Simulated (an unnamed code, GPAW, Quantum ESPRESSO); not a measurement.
# Angle-resolved view of monolayer BaC2, part 7 of 8

How far below the vacuum do the levels of monolayer BaC2 lie, and where along the normal do they sit? Spin–orbit coupling is left out of the bands unless a step names it.

unnamed code, Quantum ESPRESSO 7.5 and GPAW 26.7.0; DFT, LDA, plane-wave PAW, default files, scalar-relativistic (the session's first sound run).

So far. Step 4 (Layer-resolved bands, DOS and potential): The largest force component on a free atom is 0.003 eV/Å, so the atoms are at rest for these settings too.

## 9. The same cell in GPAW

This step: DFT, LDA, PAW datasets of GPAW, plane waves, scalar-relativistic (GPAW 26.7.0).

GPAW, with its own PAW datasets and plane waves, is a further check on the main run's cell.

File run.py:

```python
import json
import numpy as np
from ase import Atoms
from ase.parallel import paropen
from gpaw import GPAW, PW, FermiDirac, Mixer, MixerDif, setup_paths

atoms = Atoms(['C', 'Ba', 'C'],
              cell=[[4.407042, 0.0, 0.0], [0.0, 4.407042, 0.0], [0.0, 0.0, 16.26492]],
              scaled_positions=[[-0.0, -0.0, 0.538674], [0.5, 0.5, 0.5], [-0.0, 0.0, 0.461326]],
              pbc=(True, True, True))
params = dict(mode=PW(500),
              xc='LDA',
              kpts={'size': (6, 6, 1), 'gamma': True},
              occupations=FermiDirac(0.02),
              nbands=-8,
              maxiter=200,
              txt='gs.txt',
              mixer=Mixer(0.05, 8, 80))
atoms.calc = calc = GPAW(**params)
atoms.get_potential_energy()
ef = calc.get_fermi_level()
nk, ns = len(calc.get_ibz_k_points()), calc.get_number_of_spins()
out = dict(free=atoms.get_potential_energy(force_consistent=True), ef=ef, nel=calc.get_number_of_electrons(), cell=atoms.cell[:], frac=atoms.get_scaled_positions(wrap=False),
           eig=[[calc.get_eigenvalues(k, s) for k in range(nk)] for s in range(ns)], forces=atoms.get_forces(apply_constraint=False))
out['v'] = calc.get_electrostatic_potential().mean(axis=(0, 1))
out['site_potential'] = calc.get_atomic_electrostatic_potentials()
dos = calc.dos(shift_fermi_level=False)
e = ef + np.arange(-30, 12, 0.05)
out['e'], out['dos'] = e - ef, dos.raw_dos(e, width=0.12)
kpts = [[0.5, 0.5, 0.0], [0.475, 0.475, 0.0], [0.45, 0.45, 0.0], [0.425, 0.425, 0.0], ..., [0.5, 0.464286, 0.0]]  # list cut here
bands = calc.fixed_density(kpts=kpts, symmetry='off', txt='bands.txt', convergence={'bands': -2})
out['band_e'] = [[bands.get_eigenvalues(k, s) for k in range(len(kpts))] for s in range(ns)]
bands.write('bands.gpw', mode='all')
with paropen('out.json', 'w') as f:
    json.dump(out, f, default=lambda a: a.tolist())
```

Command:

```bash
$ OMP_NUM_THREADS=1 mpirun -n 8 gpaw python run.py > run.log
```

Numbers of over 12 decimals in the logs are rounded to 6 here.

Output:

```text
__  _  _
 | _ |_)|_||  |
 |__||  | ||/\| - 26.7.0

units:  Angstrom and eV
cores:  8
OpenMP: True

Versions:

Paths:

Git-hashes:

OMP_NUM_THREADS: 1

Environment variables:
  GPAW_CPUPY:          False
  GPAW_DEBUG:          False
  GPAW_MPI_BACKEND:    cgpaw
  GPAW_MPI_OPTIONS:    None
  GPAW_NO_C_EXTENSION: False
  GPAW_NO_GPU_MPI:     False
  GPAW_TRACE:          False
  GPAW_USE_GPUS:       False

Input parameters:
  mode=PW(ecut=500.0),
  kpts=MonkhorstPack(size=(6, 6, 1), gamma=True),
  maxiter=200,
  mixer=Pulay(name='pulay', nmaxold=8, beta=0.05, weight=80, sigma=0.015, g_ss=None),
  nbands=-8,
  occupations=Occupations(name='fermi-dirac', width=0.02, fixmagmom=False),
  xc=XC(name='LDA')

Diagonalizing LCAO Hamiltonian
Converting LCAO to pw mode
    .----------.
   /|          |
  / |          |
 *  |          |
 |  |          |
 |  |          |
 |  |          |
 |  |          |
 |  |          |
 |  |          |
 |  |          |
 |  |   Ba     |
 C  |          |
 |  |          |
 C  |          |
 |  |          |
 |  |          |
 |  |          |
 |  |          |
 |  |          |
 |  .----------.
 | /          /
 |/          /
 *----------*

Atoms  # Å, Bohr magnetons
|   | symbol |        x |        y |        z |    initial magnetic moments |
|---|--------|----------|----------|----------|-----------------------------|
| 0 |      C | 0.000000 | 0.000000 | 8.761490 | ( 0.0000,  0.0000,  0.0000) |
| 1 |     Ba | 2.203521 | 2.203521 | 8.132460 | ( 0.0000,  0.0000,  0.0000) |
| 2 |      C | 0.000000 | 0.000000 | 7.503430 | ( 0.0000,  0.0000,  0.0000) |

Unit cell  # Å
| periodic |        x |        y |         z |   lengths |    angles |
|----------|----------|----------|-----------|-----------|-----------|
|      yes | 4.407042 | 0.000000 |  0.000000 |  4.407042 | 90.000000 |
|      yes | 0.000000 | 4.407042 |  0.000000 |  4.407042 | 90.000000 |
|      yes | 0.000000 | 0.000000 | 16.264920 | 16.264920 | 90.000000 |

Number of symmetries: 16
Symmetry operations  # r_c * U_cc + t_c -> r_c
|    | kind |            matrix            |
|----|------|------------------------------|
|  0 |  E   |  1, 0, 0,  0, 1, 0,  0, 0, 1 |
|  1 |  σ   |  1, 0, 0,  0, 1, 0,  0, 0,-1 |
|  2 |  σ   |  1, 0, 0,  0,-1, 0,  0, 0, 1 |
|  3 |  C2  |  1, 0, 0,  0,-1, 0,  0, 0,-1 |
|  4 |  σ   |  0, 1, 0,  1, 0, 0,  0, 0, 1 |
|  5 |  C2  |  0, 1, 0,  1, 0, 0,  0, 0,-1 |
|  6 |  C4  |  0, 1, 0, -1, 0, 0,  0, 0, 1 |
|  7 |  S4  |  0, 1, 0, -1, 0, 0,  0, 0,-1 |
|  8 |  C4  |  0,-1, 0,  1, 0, 0,  0, 0, 1 |
|  9 |  S4  |  0,-1, 0,  1, 0, 0,  0, 0,-1 |
| 10 |  σ   |  0,-1, 0, -1, 0, 0,  0, 0, 1 |
| 11 |  C2  |  0,-1, 0, -1, 0, 0,  0, 0,-1 |
| 12 |  σ   | -1, 0, 0,  0, 1, 0,  0, 0, 1 |
| 13 |  C2  | -1, 0, 0,  0, 1, 0,  0, 0,-1 |
| 14 |  C2  | -1, 0, 0,  0,-1, 0,  0, 0, 1 |
| 15 |  i   | -1, 0, 0,  0,-1, 0,  0, 0,-1 |

BZ-sampling:
  Number of BZ points: 36
  Number of IBZ points: 10

  Monkhorst-Pack size: [6, 6, 1]
  Monkhorst-Pack shift: [0.083333, 0.083333, 0.0]

K-points  # in reciprocal-cell coordinates
|   |                                coordinates |     weight |
|---|--------------------------------------------|------------|
| 0 | (  0.00000000,   0.00000000,   0.00000000) | 0.02777778 |
| 1 | (  0.16666667,   0.00000000,   0.00000000) | 0.11111111 |
| 2 | (  0.16666667,   0.16666667,   0.00000000) | 0.11111111 |
| 3 | (  0.33333333,   0.00000000,   0.00000000) | 0.11111111 |
| 4 | (  0.33333333,   0.16666667,   0.00000000) | 0.22222222 |
| 5 | (  0.33333333,   0.33333333,   0.00000000) | 0.11111111 |
| 6 | (  0.50000000,   0.00000000,   0.00000000) | 0.05555556 |
| 7 | (  0.50000000,   0.16666667,   0.00000000) | 0.11111111 |
| 8 | (  0.50000000,   0.33333333,   0.00000000) | 0.11111111 |
| 9 | (  0.50000000,   0.50000000,   0.00000000) | 0.02777778 |

Plane wave coefficients: 8088
Cutoff: 500.0 eV

Spin-components: 1 (collinear spins)
Bands:           17
Projectors:      16
Spin-degeneracy: 2
Datatype:        complex128

  Storage: CPU
  Wave functions: 21_692_000 bytes (2_711_500 per core)
  Projectors: 29_348_000 bytes (3_668_500 per core)

Parallelization:
  kpt:    2
  domain: 4
  band:   1

Density:
  Valence electrons: 18.0
  Components: 1
  Grid points: [24 24 84]
  Charge: 0.0  # |e|

Potential:
  Grid points: [24 24 84]

species:
  C:
    name:    Carbon
    Z:       6.0
    valence: 4
    core:    2
    charge:  0.0  # [|e|]
    file:    C.LDA.gz
    compensation charges:
      type: gauss
      rc: 0.20  # [Å]
      lmax: 2
    cutoffs:
      filter: 1.14  # [Å]
      core: 1.14  # [Å]
    projectors
    | kind |    occ | energy [eV] | rcut [Å] |
    |------|--------|-------------|----------|
    |   2s |  2.000 |     -13.639 |    0.635 |
    |   2p |  2.000 |      -5.414 |    0.635 |
    |    s |        |      13.573 |    0.635 |
    |    p |        |      21.797 |    0.635 |
    |    d |        |       0.000 |    0.635 |

    Using partial waves for C as LCAO basis

  Ba:
    name:    Barium
    Z:       56.0
    valence: 10
    core:    46
    charge:  0.0  # [|e|]
    file:    Ba.LDA.gz
    compensation charges:
      type: gauss
      rc: 0.37  # [Å]
      lmax: 2
    cutoffs:
      filter: 2.06  # [Å]
      core: 2.33  # [Å]
    projectors
    | kind |    occ | energy [eV] | rcut [Å] |
    |------|--------|-------------|----------|
    |   5s |  2.000 |     -33.774 |    1.164 |
    |   6s |  2.000 |      -3.346 |    1.164 |
    |   5p |  6.000 |     -18.813 |    1.164 |
    |    p |        |       0.000 |    1.164 |
    |    d |        |       0.000 |    1.164 |
    |    d |        |      27.211 |    1.164 |

    Using partial waves for Ba as LCAO basis

Reference energy: -223145.378628  # eV

eigensolver:
  PPCG
  Converge bands: occupied
  niter=2

density mixing:
  Pulay-Mixer
  Linear mixing parameters: 0.05
  Old densities: 8
  Fourier metric: weight=80, sigma=0.015

occupation numbers:
  Fermi-Dirac:
    width: 0.0200  # eV

poisson solver:
  ecut: 4000.0  # eV

xc functional:
  name: None

convergence criteria:
- Maximum [total energy] change in last 3 cyles: 0.0005 eV / valence electron
- Maximum integral of absolute [dens]ity change: 0.0001 electrons / valence electron
- Maximum integral of absolute [eigenst]ate change: 4e-08 eV^2 / valence electron
maximum number of iterations: 200

SCF iterations
|iter     |      energy | eigst |  dens |
|---------|-------------|-------|-------|
|iter:   1|  -24.265867 | +0.05 |       |
|iter:   2|  -23.398856 | -1.66 | -0.80 |
|iter:   3|  -20.352640 | -0.59 | -0.85 |
|iter:   4|  -20.416099 | -1.65 | -1.19 |
|iter:   5|  -20.291343 | -1.66 | -1.23 |
|iter:   6|  -20.286814 | -2.61 | -1.97 |
|iter:   7|  -20.284118c| -3.52 | -2.08 |
|iter:   8|  -20.284042c| -4.05 | -2.55 |
|iter:   9|  -20.284019c| -5.36 | -2.87 |
|iter:  10|  -20.283999c| -5.58 | -3.03 |
|iter:  11|  -20.284000c| -6.92 | -3.77 |
|iter:  12|  -20.283999c| -7.03 | -3.91 |
|iter:  13|  -20.283999c| -7.72c| -4.36c|

Converged in 13 steps
Energy contributions relative to reference atoms: (reference = -223145.378628)

Energy contributions:
  Kinetic:          10.390923
  Coulomb:         -10.957424
  Zero:             -0.049035
  External:          0.000000
  Xc:              -19.668464
  Entropy:          -0.000000
  Spinorbit:         0.000000
  ----------------------------
  Free energy:     -20.283999
  Extrapolated:    -20.283999

dipole moment: (-17.514171, -17.514171, 0.000008)  # |e|*Ang

Fermi level: -2.462
Eigenvalues  # (at kpt = [0.000, 0.000, 0.000])
| band index |      eig [eV] | occ [0-2] |
|------------|---------------|-----------|
|          0 |       -30.553 |     2.000 |
|          1 |       -15.816 |     2.000 |
|          2 |       -15.487 |     2.000 |
|          3 |       -15.487 |     2.000 |
|          4 |       -15.211 |     2.000 |
|          5 |        -5.844 |     2.000 |
|          6 |        -4.269 |     2.000 |
|          7 |        -4.269 |     2.000 |
|          8 |        -3.769 |     2.000 |
|          9 |        -0.767 |     0.000 |
|         10 |         0.402 |     0.000 |
|         11 |         0.805 |     0.000 |
|         12 |         0.805 |     0.000 |
|         13 |         1.374 |     0.000 |
|         14 |         1.658 |     0.000 |
|         15 |         2.144 |     0.000 |
|         16 |         2.146 |     0.000 |

Gap: 2.393 eV
Transition (v -> c):
  (s=0, k=7, n=8, [0.50, 0.17, 0.00]) -> (s=0, k=9, n=9, [0.50, 0.50, 0.00])
Direct/indirect transitions are different
Direct gap: 2.415 eV
Transition at: (s=0, k=9, n=8, [0.50, 0.50, 0.00])

Forces  # eV/Ang
|       x |       y |        z |
|---------|---------|----------|
| 0.00000 | 0.00000 |  0.06753 |  # C    0
| 0.00000 | 0.00000 |  0.00000 |  # Ba   1
| 0.00000 | 0.00000 | -0.06753 |  # C    2

```

Hardware: 8 MPI ranks of Arm Neoverse N1, shared host.

Numbers from this step:

```
free energy                                                         : -20.28 eV
Fermi energy                                                        : -2.462 eV
gap on the k-mesh                                                   : 2.393 eV
ionisation potential, upper face                                    : 5.296 eV
upper vacuum level less the lowest empty level (Kohn–Sham affinity) : 2.904 eV
ionisation potential, lower face                                    : 5.296 eV
```

A(k,E), total over k along the path and E. Zero: valence-band maximum.

Ten even steps from '0' (0.01 eV⁻¹) to '9' (3.46 eV⁻¹), each cell a mean:
```
110013247667765556898631000011
333334743467877766766663233333
000135578776666688654468621000
001443434421112331000001464100
666431000133333100000000014776
211000000000100000000000000112
000000000000000000000000000000
000000000000000000000000000000
111111000000000000111111111111
333333333321112333333222333333
111111111235553110000000000111
776544444566667642110011135677
112344344310001245544445654211
333333322222222222345554333333
011112222222222223333333221110
000000000000000000000000000000
000000000000000000000000000000
000000000000000000000000000000
000000000000000000000000000000
000000000000000000000000000000
000000000000000000000000000000
000000000000000000000000000000
```
Columns: k along the path (Å⁻¹) from 0 to 2.43; rows upwards: E (eV) from -6.99 to 4.93.

Peaks of A(k,E) at the labelled points: for each region the eleven nearest the zero at most, each over 6 % of that point's highest, and the highest may be left out; weight and spread sum the levels within three half widths or 0.3 eV, so near peaks share levels. Peaks of the spectral function, the first 40 of 59 rows:

```
point  weight on  E (eV)  A (1/eV)  weight near the peak  rms spread of levels (eV)
    M      total   -2.49       2.2                     1                          0
    M      total   -1.29     4.307                     2                          0
    M      total   -0.03     2.205                     1                          0
    M      total    2.39     4.277                     2                          0
    M      total    4.33     2.166                     1                          0
    M        top   -2.49     0.371                 0.172                          0
    M        top   -1.29     0.176                 0.077                          0
    M        top   -0.03     0.436                 0.202                          0
    M        top    2.39     0.808                 0.378                          0
    M        top    4.33     0.706                 0.331                          0
    M     middle   -2.49     0.323                 0.132                          0
    M     middle   -1.29     2.607                 1.225                          0
    M     middle   -0.03      0.53                  0.23                          0
    M     middle    2.39     0.873                 0.406                          0
    M     middle    4.33      0.37                 0.165                          0
    Γ      total   -2.67     2.178                     1                          0
    Γ      total   -1.09     4.444                     2                          0
    Γ      total   -0.61       2.5                     1                          0
    Γ      total    2.41     2.226                     1                          0
    Γ      total    3.59     2.773                     3                       0.19
    Γ      total    3.97     4.725                     3                       0.19
    Γ      total    4.55     2.933                     2                      0.142
    Γ      total    4.81     2.782                     2                      0.142
    Γ        top   -2.67     0.387                  0.18                          0
    Γ        top   -1.09     0.184                 0.065                          0
    Γ        top   -0.59      0.49                 0.224                          0
    Γ        top    2.41     0.124                 0.047                          0
    Γ        top    3.57      0.76                 0.609                      0.202
    Γ        top    3.97     0.775                 0.609                      0.202
    Γ        top    4.55     0.947                 0.501                      0.115
    Γ     middle   -2.67     0.312                 0.134                          0
    Γ     middle   -1.09     2.658                 1.232                          0
    Γ     middle   -0.61     0.747                 0.244                          0
    Γ     middle    2.41     1.426                  0.66                          0
    Γ     middle    3.59     0.603                 0.693                      0.184
    Γ     middle    3.97     1.138                 0.693                      0.184
    Γ     middle    4.83     0.999                 0.471                      0.066
    X      total   -2.77     2.382                     1                          0
    X      total   -2.31     2.518                     1                          0
    X      total   -1.85     2.377                     1                          0
```

From the valence-band maximum. Table of planar mean, electrostatic potential by z:

```
z (Å)  planar mean, electrostatic potential (eV)
    0                                       5.30
    1                                       5.30
    2                                       5.30
    3                                       5.30
    4                                       5.29
    5                                       5.27
    6                                       4.98
    7                                      0.788
    8                                      -14.7
    9                                      -3.51
   10                                       4.65
   11                                       5.25
   12                                       5.29
   13                                       5.30
   14                                       5.30
   15                                       5.30
   16                                       5.30
```

The DOS has structure finer than the step of the table below, so its rows give means over 0.5 eV, whole bins alone (the curve runs from -14.5 to 5.01 eV). Peaks (eV: height): -12.59: 11.5, -11.39: 3.87, -2.69: 7.56, -1.49: 4.98, -0.09: 5.91, 3.31: 4.39, 4.11: 5.99.

Table of DOS by E, zero at the valence-band maximum; means over each step:

```
E (eV)  DOS (states/eV/cell)
 -14.0                     0
 -13.5                 0.154
 -13.0                  3.42
 -12.5                  7.69
 -12.0                  1.24
 -11.5                  2.96
 -11.0                 0.536
 -10.5                     0
 -10.0                     0
  -9.5                     0
  -9.0                     0
  -8.5                     0
  -8.0                     0
  -7.5                     0
  -7.0                     0
  -6.5                     0
  -6.0                     0
  -5.5                     0
  -5.0                     0
  -4.5                     0
  -4.0                     0
  -3.5                     0
  -3.0                  1.23
  -2.5                  3.02
  -2.0                  2.91
  -1.5                  3.98
  -1.0                 0.876
  -0.5                 0.888
   0.0                  3.10
   0.5               0.00810
   1.0                     0
   1.5                     0
   2.0                0.0293
   2.5                  1.25
   3.0                  1.69
   3.5                  3.84
   4.0                  5.13
   4.5                  3.19
```

Levels are drawn here with a half width of 0.15 eV, so heights of A(k,E) don't compare between steps with other widths.

(Part 7 of 8 ends here.)

[Logs are printed without paths, hosts, clocks, repeated set-up lines and the standing remarks that a program may print on its own settings, such as how far it seeks lower states.]

[Hosts, paths, dates, database ids (printed as entryN), source tags and the programs' standing remarks are cut or masked in the printed files.]

[Maps of the electrostatic potential energy from the unnamed code leave out the sawtooth potential of an applied field or a dipole correction, so their vacuum need not be flat; work functions include it.]
